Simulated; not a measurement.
## BaTe (Pm-3m): phonon inputs changed

Aim: a phonon run on BaTe (Pm-3m) at the usual settings, then tests of other inputs against it.

Main program and level: unnamed code; DFT LDA, scalar-relativistic, plane waves, PAW; PAW set soft_1.

In doubt: the program warns that the response may not be converged on this k-mesh (step 2), which bears on the force constants and all frequencies.

## Step 1: The structure

It takes space group Pm-3m (No. 221, cubic). The conventional cell has a = 4.115 Å, b = 4.115 Å, c = 4.115 Å, α = 90.00°, β = 90.00°, γ = 90.00°. Nearest to Ba lie 8 Te at 3.56 Å. Nearest to Te lie 8 Ba at 3.56 Å. Farther neighbours and most contacts between anions are not listed.

## Step 2: Modes at Γ

The cell comes from relaxations at this level that are not shown. The zone centre comes first: it holds the modes that light can see, as far as symmetry allows. The response to a homogeneous field gives the Born charges and the dielectric tensor, and its change with displacement the Raman tensors.

Input file input.yaml:

```yaml
crystal:
  lattice:
    - [4.1149699156, 0.0, 0.0]
    - [0.0, 4.1149699156, 0.0]
    - [0.0, 0.0, 4.1149699156]
  atoms:
    - { symbol: Ba, position: [0.0, 0.0, 0.0] }
    - { symbol: Te, position: [0.5, 0.5, 0.5] }
kpoints:
  mp_grid: { grid: [16, 16, 16] }
hamiltonian:
  xc: lda
  pseudopotentials: { kind: paw, paw: { folder: soft_1 }, xc_functional: pbe }
scf:
  occupations: { method: fixed }
output:
  eigenvalues: true
phonons:
  method: dfpt
  dielectric: true
  rigid_motions: translations
  raman: true
```

Command:

```sh
$ dft run input.yaml --threads 4 --pin off --max-ram 10240MiB --backend cpu --events-out ev --progress --plain --runs-dir out
```

Numbers of over 12 decimals in the logs are rounded to 6 here.

The log of the run:

```text
Engine: dft, aarch64-unknown-linux-gnu
Pseudopotentials: kind: paw
Pseudopotential: Ba, paw, valence charge 10, recommended cutoff 420 eV (normal), soft_1/Ba.paw
Pseudopotential: Te, paw, valence charge 16, recommended cutoff 420 eV (normal), soft_1/Te.paw
Functional definition: SPW92
  exchange = slater_x
  correlation = pw_c
Crystal: 2 atoms, lattice volume = 69.679 Å³
Basis set: ecut = 420 eV, 1357 PW (Γ), exchange–correlation on 60×60×60 points (8 copies of the dense FFT grid, shifted against one another)
Bands: 17, of which v1, the nominal top of the filled ones, is band 13 counted from 1 (12 counted from 0)
Symmetry: 48 space group operations
k-points: 405 of 4096 (irreducible under 8 space group operations, time reversal used)
Non-local potential: Ba, projectors of the file, l = 0: 3, l = 1: 2, l = 2: 2, l = 3: 2
Non-local potential: Te, projectors of the file, l = 0: 2, l = 1: 2, l = 2: 2, l = 3: 1
PAW form: soft (Blöchl's): semilocal exchange-correlation on the pseudo side does not see the compensation charge
PAW frozen core: Ba, regenerated for the run's functional, and the local potential with it (the file was generated under x = pbe(κ = 0.804, μ = 0.219515), c = pbe(β = 0.066725))
PAW frozen core: Te, regenerated for the run's functional, and the local potential with it (the file was generated under x = pbe(κ = 0.804, μ = 0.219515), c = pbe(β = 0.066725))
PAW one-centre angular grid: Ba, 194 points (default); XC on 64 Gauss nodes
PAW one-centre angular grid: Te, 590 points (default); XC on 64 Gauss nodes
Initial density: superposition of atomic densities (chi_scale 0.1, normalization cell, long waves kept (reshape's long-wave potential 0.00 eV rms))
Initial wavefunctions: pseudopotential atomic-orbital guess
Functional: x = slater, c = lda
SCF iter   1: F=—  HF=-12611.003528 eV  |F-HF|=—  |Δ(HF+E_count)|=         —  Δρ=3.26e-2  dr2=1.77e0  ethr=3.10e-3  ⟨swp⟩=5.1  Hψ=32430  notcnv=0  defer=500
preconditioner: auto → Resta (q_TF=auto, 2.315 Å⁻¹)  ε∞=3.3  [insulator: Δε(μ)=0.021 eV  Ē_g=10.981 eV  n_scr=18 (ndim 8)  ℏωp=16.6 eV  f_vac=0.000  ε∞_Penn≈3.3]
SCF iter   2: F=—  HF=-12610.413790 eV  |F-HF|=—  |Δ(HF+E_count)|=   5.90e-1  Δρ=1.14e-2  dr2=1.47e-1  ethr=3.10e-3  ⟨swp⟩=3.1  Hψ=19917  notcnv=0  defer=515
SCF iter   3: F=—  HF=-12610.384288 eV  |F-HF|=—  |Δ(HF+E_count)|=   2.95e-2  Δρ=4.32e-3  dr2=1.25e-2  ethr=5.67e-4  ⟨swp⟩=3.5  Hψ=10719  notcnv=0  defer=779
SCF iter   4: F=—  HF=-12610.387165 eV  |F-HF|=—  |Δ(HF+E_count)|=   2.88e-3  Δρ=6.71e-4  dr2=5.63e-4  ethr=4.81e-5  ⟨swp⟩=2.6  Hψ=10651  notcnv=0  defer=798
SCF iter   5: F=—  HF=-12610.387130 eV  |F-HF|=—  |Δ(HF+E_count)|=   3.49e-5  Δρ=1.32e-4  dr2=9.41e-6  ethr=2.17e-6  ⟨swp⟩=2.1  Hψ=9230  notcnv=0  defer=794
SCF iter   6: F=—  HF=-12610.387137 eV  |F-HF|=—  |Δ(HF+E_count)|=   6.34e-6  Δρ=2.38e-5  dr2=3.04e-7  ethr=3.62e-8  ⟨swp⟩=2.0  Hψ=12151  notcnv=0  defer=736
SCF iter   7: F=—  HF=-12610.387136 eV  |F-HF|=—  |Δ(HF+E_count)|=   1.69e-8  Δρ=3.67e-6  dr2=9.71e-9  ethr=1.17e-9  ⟨swp⟩=2.0  Hψ=12194  notcnv=0  defer=619
SCF iter   8: F=—  HF=-12610.387136 eV  |F-HF|=—  |Δ(HF+E_count)|=  6.93e-10  Δρ=5.00e-7  dr2=2.00e-10  ethr=3.74e-11  ⟨swp⟩=2.0  Hψ=10117  notcnv=0  defer=619
SCF iter   9: F=-12610.387136 eV  HF=-12610.387136 eV  |F-HF|=5.46e-12  |Δ(HF+E_count)|=  4.37e-11  Δρ=1.35e-7  dr2=1.48e-11  ethr=1.00e-12  ⟨swp⟩=12.9  Hψ=59422  notcnv=0
SCF 1 converged in 9 iterations: F = -12610.387136 eV  dr2 = 1.48e-11
  greatest PAW one-centre occupation: 0.999 electrons in one spin orbital (limit 2), on the Te atom at site 1 (counted from 0), in its partial waves of l = 2
DFPT response loops at Γ: preconditioner auto → Resta (q_TF=auto, 2.315 Å⁻¹)  ε∞=10.6 (no band partly filled); β = 1.00, the filter's whole step (`scf.mixing.beta` (0.50) is not read by the response loops at its default; to damp them type it under 1.00, their step now; it binds the ground state too); Broyden in place of MSR1
── the response to a field inside a basis, on 18×18×18 k-points: an SCF that follows is theirs, and a resumed run solves both again ──
Bands: 14, of which v1, the nominal top of the filled ones, is band 13 counted from 1 (12 counted from 0)
k-points: 165
Initial density: handed on by an earlier stage of this run
Initial wavefunctions: pseudopotential atomic-orbital guess (no wavefunctions were taken with the density)
Eigensolver: Dense (165 Hₖ)
SCF iter   1: F=—  HF=-12610.381725 eV  |F-HF|=—  |Δ(HF+E_count)|=         —  Δρ=1.00e-4  dr2=1.28e-6  ethr=1.00e-1
preconditioner: auto → Resta (q_TF=auto, 2.315 Å⁻¹)  ε∞=4.0  [insulator: Δε(μ)=0.622 eV  Ē_g=9.666 eV  n_scr=18 (ndim 8)  ℏωp=16.6 eV  f_vac=0.000  ε∞_Penn≈4.0]
SCF iter   2: F=—  HF=-12610.381726 eV  |F-HF|=—  |Δ(HF+E_count)|=   5.38e-7  Δρ=5.13e-5  dr2=3.47e-7  ethr=4.94e-9
SCF iter   3: F=—  HF=-12610.381726 eV  |F-HF|=—  |Δ(HF+E_count)|=   2.95e-7  Δρ=6.24e-6  dr2=1.50e-8  ethr=1.33e-9
SCF iter   4: F=—  HF=-12610.381726 eV  |F-HF|=—  |Δ(HF+E_count)|=   4.50e-9  Δρ=1.10e-6  dr2=7.66e-10  ethr=5.76e-11
SCF iter   5: F=-12610.381726 eV  HF=-12610.381726 eV  |F-HF|=5.46e-12  |Δ(HF+E_count)|=  1.95e-10  Δρ=1.89e-7  dr2=2.17e-11  ethr=2.95e-12
SCF 1 converged in 5 iterations: F = -12610.381726 eV  dr2 = 2.17e-11
DFPT response loops at Γ: preconditioner auto → Resta (q_TF=auto, 2.315 Å⁻¹)  ε∞=9.8 (no band partly filled); β = 1.00, the filter's whole step (`scf.mixing.beta` (0.50) is not read by the response loops at its default; to damp them type it under 1.00, their step now; it binds the ground state too); Broyden in place of MSR1
DFPT response loops at Γ: mixed as the last ones told, above
WARN: field response: the Raman tensors and χ⁽²⁾ stand inside a basis, whose 18×18×18 points do not settle the susceptibility there: take them as unconverged, whatever they are read to err by, and compare with a denser kpoints.mp_grid
WARN: field response: inside a basis, on 18×18×18 points, no mesh in reach settles it: take ε∞, Z* and everything formed from them with what they may err, as stated (eps_inf_uncertainty, zstar_uncertainty_e), and compare with field_mesh: kpoints on a denser kpoints.mp_grid
WARN: field response: ε∞ stands inside a basis, on 18×18×18 points; the force constants stand on the 16×16×16 k-mesh, whose period is 13.03 times the interband length at k = (0.0000, 0.0000, 0.0000), direct gap 0.862 eV, under 14: take them and everything formed from them as unconverged, and compare with a denser kpoints.mp_grid
SCF converged after 9 iterations
Free energy (F): -12610.387136 eV
Harris-Foulkes:  -12610.387136 eV  (|F-HF|=5.46e-12)
Internal energy: -12610.387136 eV  (E = F + TS)
E sigma→0 (E₀):  -12610.387136 eV
Fermi energy:    9.405405 eV
--- Per-component energies (eV) ---
  E_band       = -275.544753
  E_kinetic    = 334.794616
  E_local      = -1961.975093  (includes V_loc(G=0)·N_el)
  E_nonlocal   = 169.434966
  E_hartree    = 931.324545
  E_xc         = -319.464972
  E_vxc        = -232.442498  (∫ρ·V_xc dr)
  E_paw        = -9549.165103  (= ΣΔE_a)
  E_vpaw       = -448.005719  (= ΣTr[D̂ρ^β])
  E_aug_tail   = 0.000074  (compensation charges beyond the density's cutoff)
  E_ewald      = -2216.297330
  E_core_change = 0.961162  (= ΣΔE_core)
  E_smearing   = -0.000000  (= −TS)
  E_closure    = -0.000000  (closes the sum)
  Σ components = -12610.387136   (vs F -12610.387136, Δ=0.00e0)
--- Band table (eV; the first three rows and the last of 405) ---
  k-point 0: bands = [... 9 lower, -1.3256, 9.0781, 9.0781, 9.0781, 9.9401, 9.9401, 12.2449, 14.2942]
  k-point 1: bands = [... 9 lower, -1.2774, 8.7639, 9.0536, 9.0536, 9.9639, 10.1692, 12.4391, 14.2928]
  k-point 2: bands = [... 9 lower, -1.1470, 8.1756, 8.9841, 8.9841, 10.0341, 10.5887, 12.9255, 14.3031]
  k-point 404: bands = [... 9 lower, -0.2012, 6.1438, 6.1438, 6.1438, 14.4510, 14.4510, 14.4510, 16.4402]
--- Phonons (Γ-DFPT): 2 representative perturbations + reference, on 405 of 4096 k-points (Σ response iterations 6) ---
  k mesh reduced under 8 symmetry operations, with k and −k counted as one. Each operation leaves every solved perturbation unchanged. A smaller set is not considered because the run solves the response to a homogeneous field
  ASR residual: 1.690e-4 → 0.000e0 eV/Å²; symmetrization residual: 6.738e-5 eV/Å²
  ASR residual per site (eV/Å²): 1.04e-4 1.69e-4
  Γ frequencies (cm⁻¹): 0.00 0.00 0.00 76.48 76.48 76.48
  ε∞ (high-frequency dielectric tensor):
        9.353632     0.000000     0.000000
        0.000000     9.353632     0.000000
        0.000000     0.000000     9.353632
  ε⁰ (static dielectric tensor: ions relaxed, cell fixed):
       27.462016    -0.000000     0.000000
       -0.000000    27.462016     0.000000
        0.000000     0.000000    27.462016
  ε⁰ − ε∞ (ionic part):
       18.108384    -0.000000     0.000000
       -0.000000    18.108384     0.000000
        0.000000     0.000000    18.108384
  softest optical mode at Γ: 76.48 cm⁻¹; the repairs (sum rule, projections) moved no ω² at Γ by more than (1.11 cm⁻¹)²
  Born effective charges Z* (e; rows j = field, columns β = displacement):
    site 0:
         3.14956    0.00000    0.00000
        -0.00000    3.14956    0.00000
         0.00000    0.00000    3.14956
    site 1:
        -3.14956   -0.00000    0.00000
         0.00000   -3.14956    0.00000
         0.00000    0.00000   -3.14956
  Z* charge neutrality: 3.918e-5 e pre-enforcement
  solved inside a basis spanned on kpoints, on 18×18×18 k-points transformed towards the longest dipole, which do not settle them: ε∞ is read to err by 1.0e-1, Z* by 1.1e-1 e (field_mesh: kpoints solves on kpoints); Z* is corrected for what the basis lacks
  Raman tensors (in the event stream and the table raman_tensors.tsv): an entry may err by 1.0e-2 Å², one of the second-order susceptibility by 3.9e-18 pm/V (basis, points and sum rule); their sum over the sites missed zero by 2.146e-20 Å² ahead of its enforcement
  optical modes at Γ without the LO–TO term, one row a degenerate level:
      ω (cm⁻¹)  modes    IR ((D/Å)²/amu)  static Raman (Å⁴/amu)  depolarisation
         76.48      3            10.3801                 0.0000               —
  optical modes at Γ + LO–TO along q̂ = [1.0000, 0.0000, 0.0000]:
      ω (cm⁻¹)  modes    IR ((D/Å)²/amu)  static Raman (Å⁴/amu)  depolarisation
         76.48      2             6.9201                 0.0000               —
        131.04      1             3.4600                 0.0000               —
  optical modes at Γ + LO–TO along q̂ = [0.0000, 1.0000, 0.0000]:
      ω (cm⁻¹)  modes    IR ((D/Å)²/amu)  static Raman (Å⁴/amu)  depolarisation
         76.48      2             6.9201                 0.0000               —
        131.04      1             3.4600                 0.0000               —
  optical modes at Γ + LO–TO along q̂ = [0.0000, 0.0000, 1.0000]:
      ω (cm⁻¹)  modes    IR ((D/Å)²/amu)  static Raman (Å⁴/amu)  depolarisation
         76.48      2             6.9201                 0.0000               —
        131.04      1             3.4600                 0.0000               —
```

It took 3.5 min on 4 threads of Arm Neoverse V2, shared host; peak memory 2 GiB; 13 min of CPU time.

Reading the cycles: dr2 is the Hartree energy of the density residual (eV), the measure of convergence; HF is the Harris–Foulkes estimate of the energy, which meets the free energy F at convergence.

This step gave:

```yaml
gap_on_the_k_mesh: 0.5347 eV
volume_per_atom: 34.84 Å³
sum_rule_residual_before_enforcement: 1.69e-4 eV/Å²
miss_of_the_charge_sum_rule: 3.92e-5 e
estimated_error_of_the_dielectric_tensor: 0.09995
estimated_error_of_the_born_charges: 0.1052 e
point_group: m-3m
highest_optical_mode_at_the_zone_centre_no_lo_to_term: 76.48 cm⁻¹
lowest_optical_zone_centre_mode: 76.48 cm⁻¹
mean_high_frequency_dielectric_constant: 9.354
largest_born_charge_third_of_the_trace: 3.150 e
mean_static_dielectric_constant: 27.46
top_of_the_zone_centre_spectrum_with_the_field: 131.0 cm⁻¹
```

Without the LO-TO term. Patterns of degenerate modes are one choice out of their space. The modes at Γ (shares of kinetic energy by element, %):

```
mode  frequency (cm⁻¹)  symmetry  Ba %  Te %
   1               0.0  acoustic    52    48
   2               0.0  acoustic    52    48
   3               0.0  acoustic    52    48
   4              76.5       T1u    48    52
   5              76.5       T1u    48    52
   6              76.5       T1u    48    52
```

Displacements in mode 6 (76.5 cm⁻¹), the largest set to 1:
```
Ba1 -0.93  0.00  0.00
Te2  1.00  0.00  0.00
```

Before it was imposed, the acoustic sum rule was missed by 1.7e-4 eV/Å² and the charge sum rule by 3.9e-5 e. Small misses are needed for a sound result but don't prove that mesh and cutoff are converged. The lowest optical mode is real, 76.5 cm⁻¹.

The log warns of the k mesh: “the force constants stand on the 16×16×16 k-mesh, whose period is 13.03 times the interband length at k = (0.0000, 0.0000, 0.0000), direct gap 0.862 eV, under 14: take them and everything formed from them as unconverged”.

## Step 3: Response at finite wavevector

Stability and thermal properties need the whole zone. Linear response on a 4×4×4 q mesh gives force constants as far as a supercell of that size would, and the tensors from the zone-centre run are typed in so that the long-range dipole term is interpolated apart.

input.yaml, the sections that differ from step 2:

```yaml
phonons:
  method: dfpt
  qmesh: [4, 4, 4]
  temperatures: { t_max: 1000, t_step: 50 }
  qpath:
    path:
      - [[0.0, 0.0, 0.0], [0.0, 0.5, 0.0], [0.5, 0.5, 0.0], [0.0, 0.0, 0.0], [0.5, 0.5, 0.5], [0.0, 0.5, 0.0]]
      - [[0.5, 0.5, 0.5], [0.5, 0.5, 0.0]]
    npoints: 10
  non_analytic_term:
    high_frequency_dielectric_tensor: [[9.3536, 0.0, 0.0], [0.0, 9.3536, 0.0], [0.0, 0.0, 9.3536]]
    born_effective_charges:
      - { species: Ba, tensor: [[3.1496, 0.0, 0.0], [0.0, 3.1496, 0.0], [0.0, 0.0, 3.1496]] }
      - { species: Te, tensor: [[-3.1496, 0.0, 0.0], [0.0, -3.1496, 0.0], [0.0, 0.0, -3.1496]] }
    source: "zone-centre run at this cell"
# crystal, kpoints, hamiltonian, scf, output: as in step 2
```

The log of the run:

```text
[...]
Crystal: 2 atoms, lattice volume = 69.679 Å³
Basis set: ecut = 420 eV, 1357 PW (Γ), exchange–correlation on 60×60×60 points (8 copies of the dense FFT grid, shifted against one another)
Bands: 17, of which v1, the nominal top of the filled ones, is band 13 counted from 1 (12 counted from 0)
Symmetry: 48 space group operations
k-points: 165 of 4096
[...]
SCF iter   1: F=—  HF=-12611.003506 eV  |F-HF|=—  |Δ(HF+E_count)|=         —  Δρ=3.26e-2  dr2=1.77e0  ethr=3.10e-3  ⟨swp⟩=5.1  Hψ=13204  notcnv=0  defer=213
[...]
SCF iter  10: F=-12610.387136 eV  HF=-12610.387136 eV  |F-HF|=3.64e-12  |Δ(HF+E_count)|=  5.46e-12  Δρ=8.85e-9  dr2=5.61e-14  ethr=1.00e-12  ⟨swp⟩=6.0  Hψ=11747  notcnv=0
SCF 1 converged in 10 iterations: F = -12610.387136 eV  dr2 = 5.61e-14
[...]
NSCF: frozen V_eff on 165 k-points
[...]
DFPT response loops at q = (0, 0, 0) (fractional): preconditioner auto → Resta (q_TF=auto, 2.315 Å⁻¹)  ε∞=10.6 (no band partly filled); β = 1.00, the filter's whole step (`scf.mixing.beta` (0.50) is not read by the response loops at its default; to damp them type it under 1.00, their step now; it binds the ground state too); Broyden in place of MSR1
[...]
SCF converged after 10 iterations
Free energy (F): -12610.387136 eV
[...]
Internal energy: -12610.387136 eV  (E = F + TS)
E sigma→0 (E₀):  -12610.387136 eV
Fermi energy:    9.405407 eV
[...]
--- Band table (eV; the first three rows and the last of 165) ---
  k-point 0: bands = [... 9 lower, -1.3256, 9.0781, 9.0781, 9.0781, 9.9401, 9.9401, 12.2449, 14.2942]
  k-point 1: bands = [... 9 lower, -1.2774, 8.7639, 9.0536, 9.0536, 9.9639, 10.1692, 12.4391, 14.2928]
  k-point 2: bands = [... 9 lower, -1.1470, 8.1756, 8.9841, 8.9841, 10.0341, 10.5887, 12.9255, 14.3031]
  k-point 164: bands = [... 9 lower, -0.2012, 6.1439, 6.1439, 6.1439, 14.4510, 14.4510, 14.4510, 16.4402]
--- Phonons (Γ-DFPT): 2 representative perturbations + reference (Σ response iterations 6) ---
  ASR residual: 7.342e-5 → 0.000e0 eV/Å²; symmetrization residual: 7.131e-5 eV/Å²
  ASR residual per site (eV/Å²): 7.34e-5 5.67e-5
  Γ frequencies (cm⁻¹): 0.00 0.00 0.00 76.48 76.48 76.48
--- Phonons (arbitrary-q DFPT): 10 irreducible q on the 4×4×4 mesh ---
  q = [0.0000, 0.0000, 0.0000] (star 1, of the zone-centre solve; hermiticity 1.00e-4, symmetrization 3.03e-11): -0.00 0.00 0.00 76.48 76.48 76.48
  q = [0.0000, 0.0000, 0.2500] (star 6, 4 solved perturbations in 4032 linear systems a pass and spin channel, the states on 1296 of 4096 k-point pairs; hermiticity 2.51e-5, symmetrization 5.67e-12): 26.39 26.39 69.50 72.40 72.40 130.24
[...]
q = [0.0000, 0.2500, -0.5000] (star 12, 6 solved perturbations on 1296 of 4096 k-point pairs; hermiticity 8.62e-6, symmetrization 4.04e-14): 33.65 56.64 61.92 78.24 102.32 104.94
[...]
sum rule: each row above includes the acoustic sum rule's correction from the zone centre's row sums; it moved no ω² by more than (0.38 cm⁻¹)²
  mesh force constants: q→R imaginary residual 1.80e-18; ASR residual 7.342e-5 → 0.000e0 eV/Å²; symmetrization residual 2.220e-15 eV/Å²
  interpolated dispersion: 63 rows × 6 modes
  density of states and harmonic sums: on the 16×16×16 q-mesh, interpolated from the force constants of a 4×4×4 supercell (with the dipole–dipole term of supplied tensors)
  largest difference from the sums on the solved wave vectors: F 9.74e-3 eV, S 1.37e-5 and C_V 3.97e-6 eV/K
  zero-point energy: 0.027743 eV/cell   skipped modes (ω ≤ 0): 3   left out of the sums: 1.22e-4 of the cell's modes: C_V's classical limit lies that fraction below 3 k_B per atom; for a crystal, a wire or a layer, F and S can be off by more, and a phonons.interpolated_qmesh denser along its periods is the remedy for the sampling
```

Run time: 14 min. Hardware: 4 threads; peak memory 6 GiB; 56 min of CPU time.

This step gave:

| Quantity | Value |
| --- | --- |
| sum-rule residual before enforcement | 7.34e-5 eV/Å² |
| lowest frequency on the path | 0 cm⁻¹ |
| highest frequency on the path or at a solved wavevector | 131.3 cm⁻¹ |
| mean frequency | 74.6 cm⁻¹ |
| Debye temperature (second moment) | 146 K |
| logarithmic mean frequency | 70.1 cm⁻¹ |
| lowest mode on the q mesh (acoustic modes at Γ apart) | 26.35 cm⁻¹ |
| zero-point energy per atom | 13.87 meV |
| heat capacity at 300 K | 24.65 J/(mol atoms K) |
| vibrational entropy at 300 K | 52.29 J/(mol atoms K) |

Frequencies (cm⁻¹) solved at each irreducible wavevector; negative means imaginary. Frequencies by wavevector, by row:

```
q in reciprocal lattice units  star  mode 1  mode 2  mode 3  mode 4  mode 5  mode 6
                        0 0 0     1       0       0       0    76.5    76.5    76.5
                     0 0 0.25     6    26.4    26.4    69.5    72.4    72.4   130.2
                     0 0 -0.5     3    40.2    40.2    66.2    66.2   108.7   116.2
                  0 0.25 0.25    12      27      53    66.3    79.5      95   106.7
                  0 0.25 -0.5    12    33.6    56.6    61.9    78.2   102.3   104.9
                  0 -0.5 -0.5     3    26.4    40.7    67.1    67.1   104.6   104.6
               0.25 0.25 0.25     8    58.3    58.3      75      91      91    93.2
               0.25 0.25 -0.5    12    58.8      66    73.2    84.6    93.3     101
               0.25 -0.5 -0.5     6    63.8      73      73    79.7     101     101
               -0.5 -0.5 -0.5     1    82.8    82.8    82.8      94      94      94
```

Symmetry leaves 10 wavevectors to solve. The lowest mode among them, the acoustic zeros apart, lies at q = (0, -0.5, -0.5) and is real, 26.4 cm⁻¹.

(Part 1 of 2 ends here.)

[Logs are printed without paths, hosts, clocks, repeated set-up lines and the standing remarks that a program may print on its own settings, such as how far it seeks lower states.]

[Hosts, paths, dates, database ids (printed as entryN), source tags and the programs' standing remarks are cut or masked in the printed files.]
